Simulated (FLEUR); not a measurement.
# TbCu: which magnetic order is lowest, part 3 of 3

Does TbCu prefer parallel or opposed moments?

FLEUR MaX-R8.1; PBE with U = 6 eV on Tb f; all-electron FLAPW, Dirac cores, scalar-relativistic bands.

So far, largest spin moment in the muffin-tin sphere (μB): step 2 (run 1 (ferro +)) 6.14; step 3 (start 2: antiferro q=(0,1/2,1/2) +-) 6.18; step 4 (order 3, typed as antiferro q=(0,0,1/2) +-) 6.16.

## Step 6: Spin–orbit coupling, moments along [001]

Level of this step: PBE with U = 6 eV on Tb f; all-electron FLAPW, Dirac cores, scalar-relativistic bands with spin-orbit coupling (FLEUR).

Spin–orbit coupling ties the spins to the lattice and lets orbital moments form.

A new self-consistent run of the start antiferro q=(0,1/2,1/2) +-, with the moments along z. Here n_mmp_mat seeds f states of whole m by Hund's three rules. The k list default-1 (kpts.xml, not shown) is a Γ-centred 8×4×8 mesh.

Contents of inp.xml:

```
<?xml version="1.0" encoding="UTF-8" standalone="no"?>
<fleurInput fleurInputVersion="0.39">
   <comment>
      TbCu
   </comment>
   <calculationSetup>
      <cutoffs Kmax="3.6" Gmax="10.8" GmaxXC="10.8" numbands="140"/>
      <scfLoop itmax="130" minDistance="0.0001" maxIterBroyd="15" imix="Anderson" alpha="0.05" precondParam="0.0" spinf="2.0" sdNocoIR="T"/>
      <coreElectrons ctail="T" frcor="F" kcrel="0" coretail_lmax="0"/>
      <xcFunctional name="pbe" relativisticCorrections="F"/>
      <magnetism jspins="2"/>
      <soc l_soc="T" theta="0.0" phi="0.0" spav="F"/>
      <expertModes spex="0" secvar="F"/>
      <geometryOptimization l_f="F" forcealpha="1.0" forcemix="BFGS" epsdisp="0.00001" epsforce="0.00001"/>
      <ldaU l_linMix="F" mixParam="0.05" spinf="1.0"/>
   </calculationSetup>
   <cell>
      <bzIntegration valenceElectrons="60.0" mode="hist" fermiSmearingEnergy="0.00293995">
         <kPointListSelection listName="default-1"/>
         <xi:include xmlns:xi="http://www.w3.org/2001/XInclude" href="kpts.xml"> </xi:include>
      </bzIntegration>
      <xi:include xmlns:xi="http://www.w3.org/2001/XInclude" href="sym.xml"> </xi:include>
      <bulkLattice scale="1.0">
         <bravaisMatrix>
            <row-1>    6.5299608500833255     0.0000000000000000     0.0000000000000000</row-1>
            <row-2>    0.0000000000000000    13.0599217001666510     0.0000000000000000</row-2>
            <row-3>    0.0000000000000000     6.5299608500833255     6.5299608500833255</row-3>
         </bravaisMatrix>
      </bulkLattice>
   </cell>
   <atomSpecies>
      <species name="Terbium (T6.001" element="Tb" atomicNumber="65">
         <mtSphere radius="2.76" gridPoints="913" logIncrement="0.015"/>
         <atomicCutoffs lmax="10" lnonsphr="8"/>
         <electronConfig flipSpins="F">
            <coreConfig>(1s1/2) (2s1/2) (2p1/2) (2p3/2) (3s1/2) (3p1/2) (3p3/2) (4s1/2) (3d3/2) (3d5/2) (4p1/2) (4p3/2) (4d3/2) (4d5/2)</coreConfig>
            <valenceConfig>(5s1/2) (5p1/2) (5p3/2) (6s1/2) (4f5/2) (4f7/2)</valenceConfig>
            <stateOccupation state="(4f5/2)" spinUp="3.0" spinDown="0.8571428571429"/>
            <stateOccupation state="(4f7/2)" spinUp="4.0" spinDown="1.1428571428571"/>
         </electronConfig>
         <energyParameters s="6" p="6" d="5" f="4"/>
         <ldaU l="3" U="6.0" J="0.0" l_amf="F"/>
         <lo type="SCLO" l="0" n="5" eDeriv="0"/>
         <lo type="SCLO" l="1" n="5" eDeriv="0"/>
      </species>
      <species name="Terbium (T-6.001" element="Tb" atomicNumber="65">
         <mtSphere radius="2.76" gridPoints="913" logIncrement="0.015"/>
         <atomicCutoffs lmax="10" lnonsphr="8"/>
         <electronConfig flipSpins="F">
            <coreConfig>(1s1/2) (2s1/2) (2p1/2) (2p3/2) (3s1/2) (3p1/2) (3p3/2) (4s1/2) (3d3/2) (3d5/2) (4p1/2) (4p3/2) (4d3/2) (4d5/2)</coreConfig>
            <valenceConfig>(5s1/2) (5p1/2) (5p3/2) (6s1/2) (4f5/2) (4f7/2)</valenceConfig>
            <stateOccupation state="(4f5/2)" spinUp="0.8571428571429" spinDown="3.0"/>
            <stateOccupation state="(4f7/2)" spinUp="1.1428571428571" spinDown="4.0"/>
         </electronConfig>
         <energyParameters s="6" p="6" d="5" f="4"/>
         <ldaU l="3" U="6.0" J="0.0" l_amf="F"/>
         <lo type="SCLO" l="0" n="5" eDeriv="0"/>
         <lo type="SCLO" l="1" n="5" eDeriv="0"/>
      </species>
      <species name="Copper (Cu)" element="Cu" atomicNumber="29">
         <mtSphere radius="2.76" gridPoints="913" logIncrement="0.014"/>
         <atomicCutoffs lmax="10" lnonsphr="8"/>
         <electronConfig flipSpins="F">
            <coreConfig>(1s1/2) (2s1/2) (2p1/2) (2p3/2) (3s1/2) (3p1/2) (3p3/2)</coreConfig>
            <valenceConfig>(4s1/2) (3d3/2) (3d5/2)</valenceConfig>
            <stateOccupation state="(4s1/2)" spinUp="0.500000" spinDown="0.500000"/>
         </electronConfig>
         <energyParameters s="4" p="4" d="3" f="4"/>
      </species>
   </atomSpecies>
   <atomGroups>
      <atomGroup species="Terbium (T6.001">
         <relPos label="                   1">1.000/2.000 .0000000000 1.000/2.000</relPos>
         <force calculate="T" relaxXYZ="TTT"/>
      </atomGroup>
      <atomGroup species="Terbium (T-6.001">
         <relPos label="                   2">1.000/2.000 1.000/2.000 1.000/2.000</relPos>
         <force calculate="T" relaxXYZ="TTT"/>
      </atomGroup>
      <atomGroup species="Copper (Cu)">
         <relPos label="                   3">.0000000000 .0000000000 .0000000000</relPos>
         <relPos label="                   4">.0000000000 1.000/2.000 .0000000000</relPos>
         <force calculate="T" relaxXYZ="TTT"/>
      </atomGroup>
   </atomGroups>
   <output dos="F" band="F" slice="F">
      <bandDOS minEnergy="-.5*Htr" maxEnergy="0.5*Htr" sigma="0.015" storeEVData="T"/>
      <plotting iplot="0" polar="F">
         <plot TwoD="T" vec1="  1.0  0.0  0.0" vec2="  0.0  1.0  0.0" vec3="  0.0  0.0  1.0" zero="  0.0  0.0  0.0" file="plot"/>
      </plotting>
      <moessbauerParams electricFieldGradient="F" isomerShift="F" coreHyperfine="F" valenceHyperfine="F"/>
   </output>
</fleurInput>
```

Contents of crystal.txt:

```
TbCu
&input film=F cartesian=F /
3.45550647000  0.00000000000  0.00000000000
0.00000000000  6.91101294000  0.00000000000
0.00000000000  3.45550647000  3.45550647000
1.8897261246
1.0 1.0 1.0

4
65 0.50000000000  0.00000000000  0.50000000000 : 6.001
65 0.50000000000  0.50000000000  0.50000000000 : -6.001
29 0.00000000000  0.00000000000  0.00000000000
29 0.00000000000  0.50000000000  0.00000000000

&soc 0.0000000 0.0000000 /
&kpt div1=8 div2=4 div3=8 gamma=T /
```

The run is started by

```
> OMP_NUM_THREADS=1 inpgen -f crystal.txt > inpgen.log  # inp.xml is then edited as shown
> OMP_NUM_THREADS=1 mpirun -n 4 fleur_MPI > fleur.log
```

Log:

```text
[banner, memory and clock lines left out]
Welcome to FLEUR        (www.flapw.de)
      MaX-Release 8.1          (www.max-centre.eu)

 ========== k-point set info ==========
 Selected k-point list: default-1
 k-point list type: mesh
 0 x 0 x 0
 Number of k points: 88

 [... set-up left out ...]
 Iteration:     1   Distance:      44.62258653 me/bohr^3
 Iteration:     2   Distance:      31.84208161 me/bohr^3
 Iteration:     3   Distance:      30.21730185 me/bohr^3
 Iteration:     4   Distance:      28.14733187 me/bohr^3
 Iteration:     5   Distance:      19.76955960 me/bohr^3
 Iteration:     6   Distance:      18.33759475 me/bohr^3
 Iteration:     7   Distance:      15.77291101 me/bohr^3
 Iteration:     8   Distance:       4.94974059 me/bohr^3
 Iteration:     9   Distance:       2.85059413 me/bohr^3
 Iteration:    10   Distance:       1.69480029 me/bohr^3
[... 45 iterations left out ...]
 Iteration:    56   Distance:       0.00016736 me/bohr^3
 Iteration:    57   Distance:       0.00034134 me/bohr^3
 Iteration:    58   Distance:       0.00023708 me/bohr^3
 Iteration:    59   Distance:       0.00015586 me/bohr^3
 Iteration:    60   Distance:       0.00016622 me/bohr^3
 Iteration:    61   Distance:       0.00019487 me/bohr^3
 Iteration:    62   Distance:       0.00014532 me/bohr^3
 Iteration:    63   Distance:       0.00011923 me/bohr^3
 Iteration:    64   Distance:       0.00010273 me/bohr^3
 Iteration:    65   Distance:       0.00006145 me/bohr^3

 ********************************************************************
 Run finished successfully
 Stop message:
   all done
 ********************************************************************

--- out.xml (last complete iteration) ---
<iteration numberForCurrentRun="   65" overallNumber="   65">
         [... left out ...]
         <bandgap value="0.0000000000" units="eV"/>
         <sumValenceSingleParticleEnergies value="-4.9308187687" units="Htr"/>
         <FermiEnergy value="0.3203086513" units="Htr"/>
         [... left out ...]
         <magneticMomentsInMTSpheres units="muBohr">
            <globalMagMoment atomType="1" vec="0.00000   0.00000   6.15356"/>
            <globalMagMoment atomType="2" vec="0.00000   0.00000  -6.15356"/>
            <globalMagMoment atomType="3" vec="0.00000   0.00000   0.00000"/>
         </magneticMomentsInMTSpheres>
         <orbitalMomentsInMTSpheres units="muBohr">
            <globalMagMoment atomType="1" vec="0.00000   0.00000   2.94898"/>
            <globalMagMoment atomType="2" vec="0.00000   0.00000  -2.94898"/>
            <globalMagMoment atomType="3" vec="0.00000   0.00000   0.00000"/>
         </orbitalMomentsInMTSpheres>
         [... left out ...]
         <totalEnergy value="   -26748.3046488062" units="Htr">
            <sumOfEigenvalues value="   -16309.1047782310">
               <coreElectrons value="-16304.1739594622"/>
               <valenceElectrons value="-4.9308187687"/>
            </sumOfEigenvalues>
         [... left out ...]
            <freeEnergy value="-26748.3064391433"/>
            <extrapolationTo0K value="-26748.3055439748"/>
         </totalEnergy>
         [... left out ...]
         <ldaUDensityMatrixConvergence>
            <distance spin="1" distance="0.000004"/>
            <distance spin="2" distance="0.000004"/>
         </ldaUDensityMatrixConvergence>
         <densityConvergence units="me/bohr^3">
            <chargeDensity spin="1" distance="0.0000388679"/>
            <chargeDensity spin="2" distance="0.0000391456"/>
            <overallChargeDensity distance="0.0000480573"/>
            <spinDensity distance="0.0000614547"/>
         </densityConvergence>
      </iteration>
```

It took 26 min on 4 MPI ranks of Arm Neoverse V1, shared host; peak memory 0.87 GiB.

Spin moment in the muffin-tin sphere by atom:

| atom | spin moment in the muffin-tin sphere (μB) |
| --- | --- |
| Tb1 | 6.15 |
| Tb2 | -6.15 |
| Cu3 | 0.00 |
| Cu4 | 0.00 |

This step gave:

| Quantity | Value |
| --- | --- |
| free energy | -727858.4979 eV |
| program's band gap on this mesh (in a metal only a level spacing) | 0 eV |
| magnetization | 0 μB |
| final state | antiferromagnetic |
| orbital moment along the spin | 2.949 μB |

Orbital moment in the sphere, along the spin axis by atom:

| atom | orbital moment in the sphere, along the spin axis (μB) |
| --- | --- |
| Tb1 | 2.95 |
| Tb2 | -2.95 |
| Cu3 | 0.00 |
| Cu4 | 0.00 |

## Step 7: Results

| Item | Value |
| --- | --- |
| lowest state found | antiferromagnetic (typed antiferro q=(0,1/2,1/2) +-) |
| largest site spin moment | 6.18 μB |
| next finished state | antiferromagnetic, 5.10 meV a seeded atom higher |
| orbital moment on the atom of largest spin, along its spin (spin–orbit run) | 2.95 μB |
| spin plus orbital moment | Tb 9.10 μB |

**Reading.** The lowest state found is antiferromagnetic, reached from the start antiferro q=(0,1/2,1/2) +-, with moments up to 6.18 μB. The next finished state costs 5.1 meV a seeded atom. The orbital moment is parallel to the spin, as Hund's third rule has it for a shell over half filled. The f shell was seeded by Hund's rules, so the run need not end in the lowest state; crystal-field states that mix several m can carry less. This is the lowest of 3 finished starts, no proof of the ground state. Open f shells have many stationary orbital fillings, so the state need not be the lowest, and spin-only moments miss the orbital part.

[Logs and program files are shortened in this print: banners, set-up blocks, solver, clock and traceback lines can be left out without a mark of their own.]

[Logs are printed without paths, hosts, clocks, repeated set-up lines and the standing remarks that a program may print on its own settings, such as how far it seeks lower states.]

[Hosts, paths, dates, database ids (printed as entryN), source tags and the programs' standing remarks are cut or masked in the printed files.]

[Where a cell is said to come from a database of computed structures, the database is the Materials Project.]
